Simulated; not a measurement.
# Band extrema and thermoelectric coefficients of WS2, part 2 of 3

Wanted: the gap, valleys, effective masses and constant-relaxation-time transport of WS2.

DFT PBEsol, scalar-relativistic, plane waves, PAW; PAW set soft_1.

So far, gap on the ground-state mesh (eV): step 2 (a first look on a coarse mesh) 1.78; step 3 (relaxing cell and atoms, k-mesh 12×12×2, smearing width 0.02 eV) 1.94. The relaxed cell has a = 3.146, c = 16.954 Å (conventional setting).

### Step 4. Tighter thresholds

The runs that follow take small differences, which need a base closer to rest than an ordinary relaxation gives.

The input, input.yaml:

```yaml
crystal:
  lattice:
    - [3.1459784793, 0.0, 0.0]
    - [-1.5729892396, 2.7244972828, 0.0]
    - [0.0, 0.0, 16.9543077619]
  atoms:
    - { symbol: W, position: [0.0, 0.0, 0.0] }
    - { symbol: S, position: [0.3333333333, 0.6666666667, 0.9075801297] }
    - { symbol: S, position: [0.3333333333, 0.6666666667, 0.0924198703] }
kpoints:
  mp_grid: { grid: [12, 12, 2] }
hamiltonian:
  xc: pbesol
  pseudopotentials: { kind: paw, paw: { folder: soft_1 }, xc_functional: pbe }
scf:
  occupations: { method: fixed }
output:
  forces: true
  stress: true
  eigenvalues: true
relax:
  adjacent_minimum: "off"
  f_tol: 0.001
  max_steps: 60
  cell: { stress_tol: 0.01 }
```

On the command line:

```console
> dft run input.yaml --threads 4 --pin off --max-ram 10240MiB --backend cpu --events-out ev --progress --plain --runs-dir out
```

Numbers of over 12 decimals in the logs are rounded to 6 here.

Output:

```text
[...]
Crystal: 3 atoms, lattice volume = 145.319 Å³
Basis set: ecut = 420 eV, 2841 PW (Γ), exchange–correlation on 48×48×240 points (8 copies of the dense FFT grid, shifted against one another)
Bands: 17, of which v1, the nominal top of the filled ones, is band 13 counted from 1 (12 counted from 0)
Symmetry: 12 space group operations
[...]
--- Relaxed structure (2 steps of the walk, 2 accepted, 1 SCFs on fresh bases) ---
[...]
cell:  # Å, volume = 145.3012 Å³
    - [3.145775, -2.8865507326065493e-11, 0.0]
    - [-1.572887, 2.724321, 0.0]
    - [0.0, 0.0, 16.954437]
  atoms:
    - { symbol: W, position: [0.0, -2.8783559898885975e-17, 0] }
    - { symbol: S, position: [0.333333, 0.666667, 0.907583] }
    - { symbol: S, position: [0.333333, 0.666667, 0.092417] }
[key lines of the parts left out:]
SCF converged after 7 iterations
Free energy (F): -12030.069981 eV
Fermi energy:    0.366105 eV
P = ⅓ Tr σ = 0.0023 GPa (0.023 kbar)
```

It took 7.6 s on 4 threads of Arm Neoverse V1, shared host; peak memory 0.45 GiB.

Little changed from the start: no atom moved by 0.005 Å and no cell edge by 0.1 %.

This step gave:

| Item | Value |
| --- | --- |
| pressure | 0.002318 GPa |
| volume per atom | 48.43 Å³/atom |

### Step 5. Bands over the whole zone

Transport needs the bands over the whole zone. They are solved at fixed density on 18×18×4 points, with empty bands.

The input, input.yaml:

```yaml
crystal:
  lattice:
    - [3.1457748409, 0.0, 0.0]
    - [-1.5728874204, 2.7243209268, 0.0]
    - [0.0, 0.0, 16.9544372557]
  atoms:
    - { symbol: W, position: [0.0, 0.0, 0.0] }
    - { symbol: S, position: [0.3333333333, 0.6666666667, 0.9075830683] }
    - { symbol: S, position: [0.3333333333, 0.6666666667, 0.0924169317] }
kpoints:
  mp_grid: { grid: [12, 12, 2] }
  band_path:
    path:
      - [[0.0, 0.0, 0.0], [0.5, 0.0, 0.0], [0.33333333, 0.33333333, 0.0], [0.0, 0.0, 0.0], [0.0, 0.0, 0.5], [0.5, 0.0, 0.5], [0.33333333, 0.33333333, 0.5], [0.0, 0.0, 0.5]]
      - [[0.5, 0.0, 0.5], [0.5, 0.0, 0.0]]
      - [[0.33333333, 0.33333333, 0.5], [0.33333333, 0.33333333, 0.0]]
    npoints: 8
hamiltonian:
  xc: pbesol
  pseudopotentials: { kind: paw, paw: { folder: soft_1 }, xc_functional: pbe }
scf:
  occupations: { method: gaussian, width: 0.01 }
  n_extra_bands: 9
output:
  eigenvalues: true
  boltztrap: { nscf_kmesh: [18, 18, 4] }
checkpoint:
  read: start.run
  write: ck
  compress: false
  write_wavefunctions: false
  write_every: 100000
```

Output:

```text
Warning: checkpoint.read: basis.xc_grid differs: saved 2, current 1 (points along each axis for each point of the dense box; where the key is left out runs that use forces, runs that use the stress, dielectric runs by a finite field, finite-displacement phonons, runs of phonons.displacement_patterns under a GGA or a meta-GGA, phonons by method: dfpt, dielectric runs by the response, runs on support functions, runs on [...]
[...]
Crystal: 3 atoms, lattice volume = 145.301 Å³
Basis set: ecut = 420 eV, 2841 PW (Γ)
Bands: 22, of which v1, the nominal top of the filled ones, is band 13 counted from 1 (12 counted from 0)
Symmetry: 12 space group operations
[...]
k-points: 38 of 288 (time reversal used)
[...]
SCF iter   3: F=-12030.069993 eV  HF=-12030.069993 eV  |F-HF|=3.09e-10  |Δ(HF+E_count)|=  6.06e-10  Δρ=4.93e-7  dr2=4.12e-10  ethr=5.92e-12  ⟨swp⟩=1.0  Hψ=2055  notcnv=0
SCF 1 converged in 3 iterations: F = -12030.069993 eV  dr2 = 4.12e-10
[...]
NSCF: frozen V_eff on 75 k-points
[...]
SCF converged after 3 iterations
Free energy (F): -12030.069993 eV
[...]
Internal energy: -12030.069993 eV  (E = F + TS)
E sigma→0 (E₀):  -12030.069993 eV
Fermi energy:    1.334763 eV
[...]
--- Band table (eV; the first three rows and the last of 38) ---
  k-point 0: bands = [... 9 lower, -1.8163, -1.2038, -1.2038, 0.2405, 3.3567, 3.3567, 3.5339, 3.5339, ... 5 higher]
  k-point 1: bands = [... 9 lower, -1.8163, -1.2038, -1.2038, 0.2405, 3.3567, 3.3567, 3.5340, 3.5340, ... 5 higher]
  k-point 2: bands = [... 9 lower, -2.2099, -1.3932, -1.0193, 0.1916, 3.2209, 3.2457, 3.4233, 3.5806, ... 5 higher]
  k-point 37: bands = [... 9 lower, -3.5328, -2.9426, -2.0343, 0.3661, 2.3034, 3.6712, 4.5335, 6.1358, ... 5 higher]
```

The job ended after 13 s (4 threads; peak memory 0.5 GiB; 51 s of CPU time).

Electronic bands along the path, in eV, zero at the Fermi level of the run; v1 is the highest filled band, c1 the lowest empty one:

```
    point     v4     v3     v2     v1    c1    c2    c3    c4
        Γ  -3.15  -2.54  -2.54  -1.09  2.02  2.02  2.20  2.20
  halfway  -3.65  -2.93  -2.63  -1.89  1.35  1.67  2.27  3.28
        M  -4.41  -3.14  -2.15  -1.92  2.04  2.46  3.10  3.89
  halfway  -4.46  -3.77  -3.14  -1.41  1.70  2.75  2.88  3.93
        K  -4.87  -4.28  -3.37  -0.97  0.97  2.34  3.20  4.80
  halfway  -4.48  -3.23  -2.31  -1.85  1.05  1.92  2.08  3.73
        Γ  -3.15  -2.54  -2.54  -1.09  2.02  2.02  2.20  2.20
  halfway  -3.15  -2.54  -2.54  -1.09  2.02  2.02  2.20  2.20
        A  -3.15  -2.54  -2.54  -1.09  2.02  2.02  2.20  2.20
  halfway  -3.65  -2.93  -2.63  -1.89  1.35  1.67  2.27  3.28
        L  -4.41  -3.14  -2.15  -1.92  2.04  2.46  3.10  3.89
  halfway  -4.46  -3.77  -3.14  -1.41  1.70  2.75  2.88  3.93
        H  -4.87  -4.28  -3.37  -0.97  0.97  2.34  3.20  4.80
  halfway  -4.48  -3.23  -2.31  -1.85  1.05  1.92  2.08  3.73
        A  -3.15  -2.54  -2.54  -1.09  2.02  2.02  2.20  2.20
jump to L  -4.41  -3.14  -2.15  -1.92  2.04  2.46  3.10  3.89
  halfway  -4.41  -3.14  -2.15  -1.92  2.04  2.46  3.10  3.89
        M  -4.41  -3.14  -2.15  -1.92  2.04  2.46  3.10  3.89
jump to H  -4.87  -4.28  -3.37  -0.97  0.97  2.34  3.20  4.80
  halfway  -4.87  -4.28  -3.37  -0.97  0.97  2.34  3.20  4.80
        K  -4.87  -4.28  -3.37  -0.97  0.97  2.34  3.20  4.80
```

On this path the gap is direct, 1.94 eV, with the valence top at K and the conduction bottom at K.

### Step 6. Locating the extrema

An extremum need not lie on a mesh point. Small steps around each candidate give slope and curvature, and a Newton step moves towards the true extremum.

input.yaml, the sections that differ from step 5:

```yaml
kpoints:
  mp_grid: { grid: [12, 12, 2] }
output:
  eigenvalues: true
  eigenstates:
    kpoints:
      - [0.166666667, 0.166666667, 0.0]
      - [0.189859525, 0.155070238, 0.0]
      - [0.166666667, 0.186752271, 0.0]
      - [0.166666667, 0.166666667, 0.125]
      - [0.183066494, 0.17266942, 0.0]
      - [0.183066494, 0.144264086, 0.0]
      - [0.183066494, 0.158466753, 0.088388348]
      - [0.183066494, 0.158466753, -0.088388348]
      - [0.166666667, 0.180869334, 0.088388348]
      - [0.166666667, 0.180869334, -0.088388348]
      - [0.143473809, 0.178263096, 0.0]
      - [0.166666667, 0.146581062, 0.0]
      - [0.166666667, 0.166666667, -0.125]
      - [0.15026684, 0.160663913, 0.0]
      - [0.15026684, 0.189069247, 0.0]
      - [0.15026684, 0.17486658, -0.088388348]
      - [0.15026684, 0.17486658, 0.088388348]
      - [0.166666667, 0.152464, -0.088388348]
      - [0.166666667, 0.152464, 0.088388348]
# crystal, hamiltonian, scf, checkpoint: as in step 5
```

Output:

```text
[...]
Crystal: 3 atoms, lattice volume = 145.301 Å³
Basis set: ecut = 420 eV, 2841 PW (Γ)
Bands: 22, of which v1, the nominal top of the filled ones, is band 13 counted from 1 (12 counted from 0)
Symmetry: 12 space group operations
[...]
k-points: 38 of 288 (time reversal used)
[...]
SCF iter   3: F=-12030.069993 eV  HF=-12030.069993 eV  |F-HF|=3.09e-10  |Δ(HF+E_count)|=  6.06e-10  Δρ=4.93e-7  dr2=4.12e-10  ethr=5.92e-12  ⟨swp⟩=1.0  Hψ=2055  notcnv=0
SCF 1 converged in 3 iterations: F = -12030.069993 eV  dr2 = 4.12e-10
[...]
SCF converged after 3 iterations
Free energy (F): -12030.069993 eV
[...]
Internal energy: -12030.069993 eV  (E = F + TS)
E sigma→0 (E₀):  -12030.069993 eV
Fermi energy:    1.334763 eV
[...]
--- Band table (eV; the first three rows and the last of 38) ---
  k-point 0: bands = [... 9 lower, -1.8163, -1.2038, -1.2038, 0.2405, 3.3567, 3.3567, 3.5339, 3.5339, ... 5 higher]
  k-point 1: bands = [... 9 lower, -1.8163, -1.2038, -1.2038, 0.2405, 3.3567, 3.3567, 3.5340, 3.5340, ... 5 higher]
  k-point 2: bands = [... 9 lower, -2.2099, -1.3932, -1.0193, 0.1916, 3.2209, 3.2457, 3.4233, 3.5806, ... 5 higher]
  k-point 37: bands = [... 9 lower, -3.5328, -2.9426, -2.0343, 0.3661, 2.3034, 3.6712, 4.5335, 6.1358, ... 5 higher]
```

Wall time 4.3 s (4 threads); peak memory 0.43 GiB.

### Step 7. Curvature at the band edges

Central differences along 13 directions give the curvature at each extremum. Two step lengths are used, which the caption names.

input.yaml, the sections that differ from step 6:

```yaml
output:
  eigenvalues: true
  eigenstates:
    kpoints:
      - [0.333333333, 0.333333333, 0.0]
      - [0.337338658, 0.331330671, 0.0]
      - [0.333333333, 0.336802046, 0.0]
      - [0.333333333, 0.333333333, 0.02158706]
      - [0.336165526, 0.334369988, 0.0]
      - [0.336165526, 0.329464487, 0.0]
      - [0.336165526, 0.331917237, 0.015264356]
      - [0.336165526, 0.331917237, -0.015264356]
      [... 257 more points cut here ...]
# crystal, kpoints, hamiltonian, scf, checkpoint: as in step 6
```

Output:

```text
[...]
Crystal: 3 atoms, lattice volume = 145.301 Å³
Basis set: ecut = 420 eV, 2841 PW (Γ)
Bands: 22, of which v1, the nominal top of the filled ones, is band 13 counted from 1 (12 counted from 0)
Symmetry: 12 space group operations
[...]
k-points: 38 of 288 (time reversal used)
[...]
SCF iter   3: F=-12030.069993 eV  HF=-12030.069993 eV  |F-HF|=3.09e-10  |Δ(HF+E_count)|=  6.06e-10  Δρ=4.93e-7  dr2=4.12e-10  ethr=5.92e-12  ⟨swp⟩=1.0  Hψ=2055  notcnv=0
SCF 1 converged in 3 iterations: F = -12030.069993 eV  dr2 = 4.12e-10
[...]
SCF converged after 3 iterations
Free energy (F): -12030.069993 eV
[...]
Internal energy: -12030.069993 eV  (E = F + TS)
E sigma→0 (E₀):  -12030.069993 eV
Fermi energy:    1.334763 eV
[...]
--- Band table (eV; the first three rows and the last of 38) ---
  k-point 0: bands = [... 9 lower, -1.8163, -1.2038, -1.2038, 0.2405, 3.3567, 3.3567, 3.5339, 3.5339, ... 5 higher]
  k-point 1: bands = [... 9 lower, -1.8163, -1.2038, -1.2038, 0.2405, 3.3567, 3.3567, 3.5340, 3.5340, ... 5 higher]
  k-point 2: bands = [... 9 lower, -2.2099, -1.3932, -1.0193, 0.1916, 3.2209, 3.2457, 3.4233, 3.5806, ... 5 higher]
  k-point 37: bands = [... 9 lower, -3.5328, -2.9426, -2.0343, 0.3661, 2.3034, 3.6712, 4.5335, 6.1358, ... 5 higher]
```

Wall time 23 s (4 threads); peak memory 0.71 GiB; 93 s of CPU time.

This step gave:

```
gap                             : 1.937 eV
least direct gap at the extrema : 1.937 eV
```

Principal masses from central differences at 0.008 and 0.03 1/Å; none where several bands meet, where no mass tensor could be fitted or where the gap at the point is too small for a parabola; further search points (duplicates, points on the flank of a listed extremum, points without a mass tensor) are left out. Band extrema:

```
      band  point      k1      k2    k3  valleys in the zone  degeneracy  E - E_VBM (eV)  direct gap there (eV)  m1 (m_e)  m2 (m_e)  m3 (m_e)  DOS mass of one valley (m_e)  conductivity mass (m_e)  non-parabolicity (1/eV)
conduction      K  0.3333  0.3333     0                    2           1           1.937                  1.937         -         -         -                             -                        -                        -
conduction      H  0.3333  0.3333  -0.5                    2           1           1.937                  1.937         -         -         -                             -                        -                        -
   valence      H  0.3333  0.3333  -0.5                    2           1               0                  1.937         -         -         -                             -                        -                        -
   valence      A       0       0  -0.5                    1           1         -0.1256                  3.116         -         -         -                             -                        -                        -
```

Cartesian directions of the cell. Directional masses, by row:

```
      band  point  branch from the edge  offset from the edge (eV)  m along 100 (m_e)  m along 010 (m_e)  m along 001 (m_e)  m along 110 (m_e)  m along 101 (m_e)  m along 011 (m_e)  m along 111 (m_e)
conduction      K                     1                          0              0.298              0.298                  -              0.298              0.593              0.594              0.446
conduction      H                     1                          0              0.298              0.298                  -              0.299              0.597              0.597              0.448
   valence      H                     1                          0              0.401              0.401                  -              0.401              0.808              0.808              0.602
   valence      A                     1                          0               3.58               3.59                  -               3.59               7.07                7.1               5.34
```

The band alignment (eV, zero at the valence-band maximum):

```
                     energy (eV)
       conduction K         1.94
       conduction H         1.94
conduction Γ-K 0.50         2.02
          valence H         0.00
          valence A        -0.13
```

The refined gap is 1.937 eV, within a few meV of the value on the ground-state mesh. Spin–orbit coupling is left out, and with these heavy atoms it can move the edges and change the masses.

[end of part 2 of 3]

[Launcher and loader lines and one remark on files are left out of these logs.]

[Logs are printed without paths, hosts, clocks, repeated set-up lines and the standing remarks that a program may print on its own settings, such as how far it seeks lower states.]

[Hosts, paths, dates, database ids (printed as entryN), source tags and the programs' standing remarks are cut or masked in the printed files.]
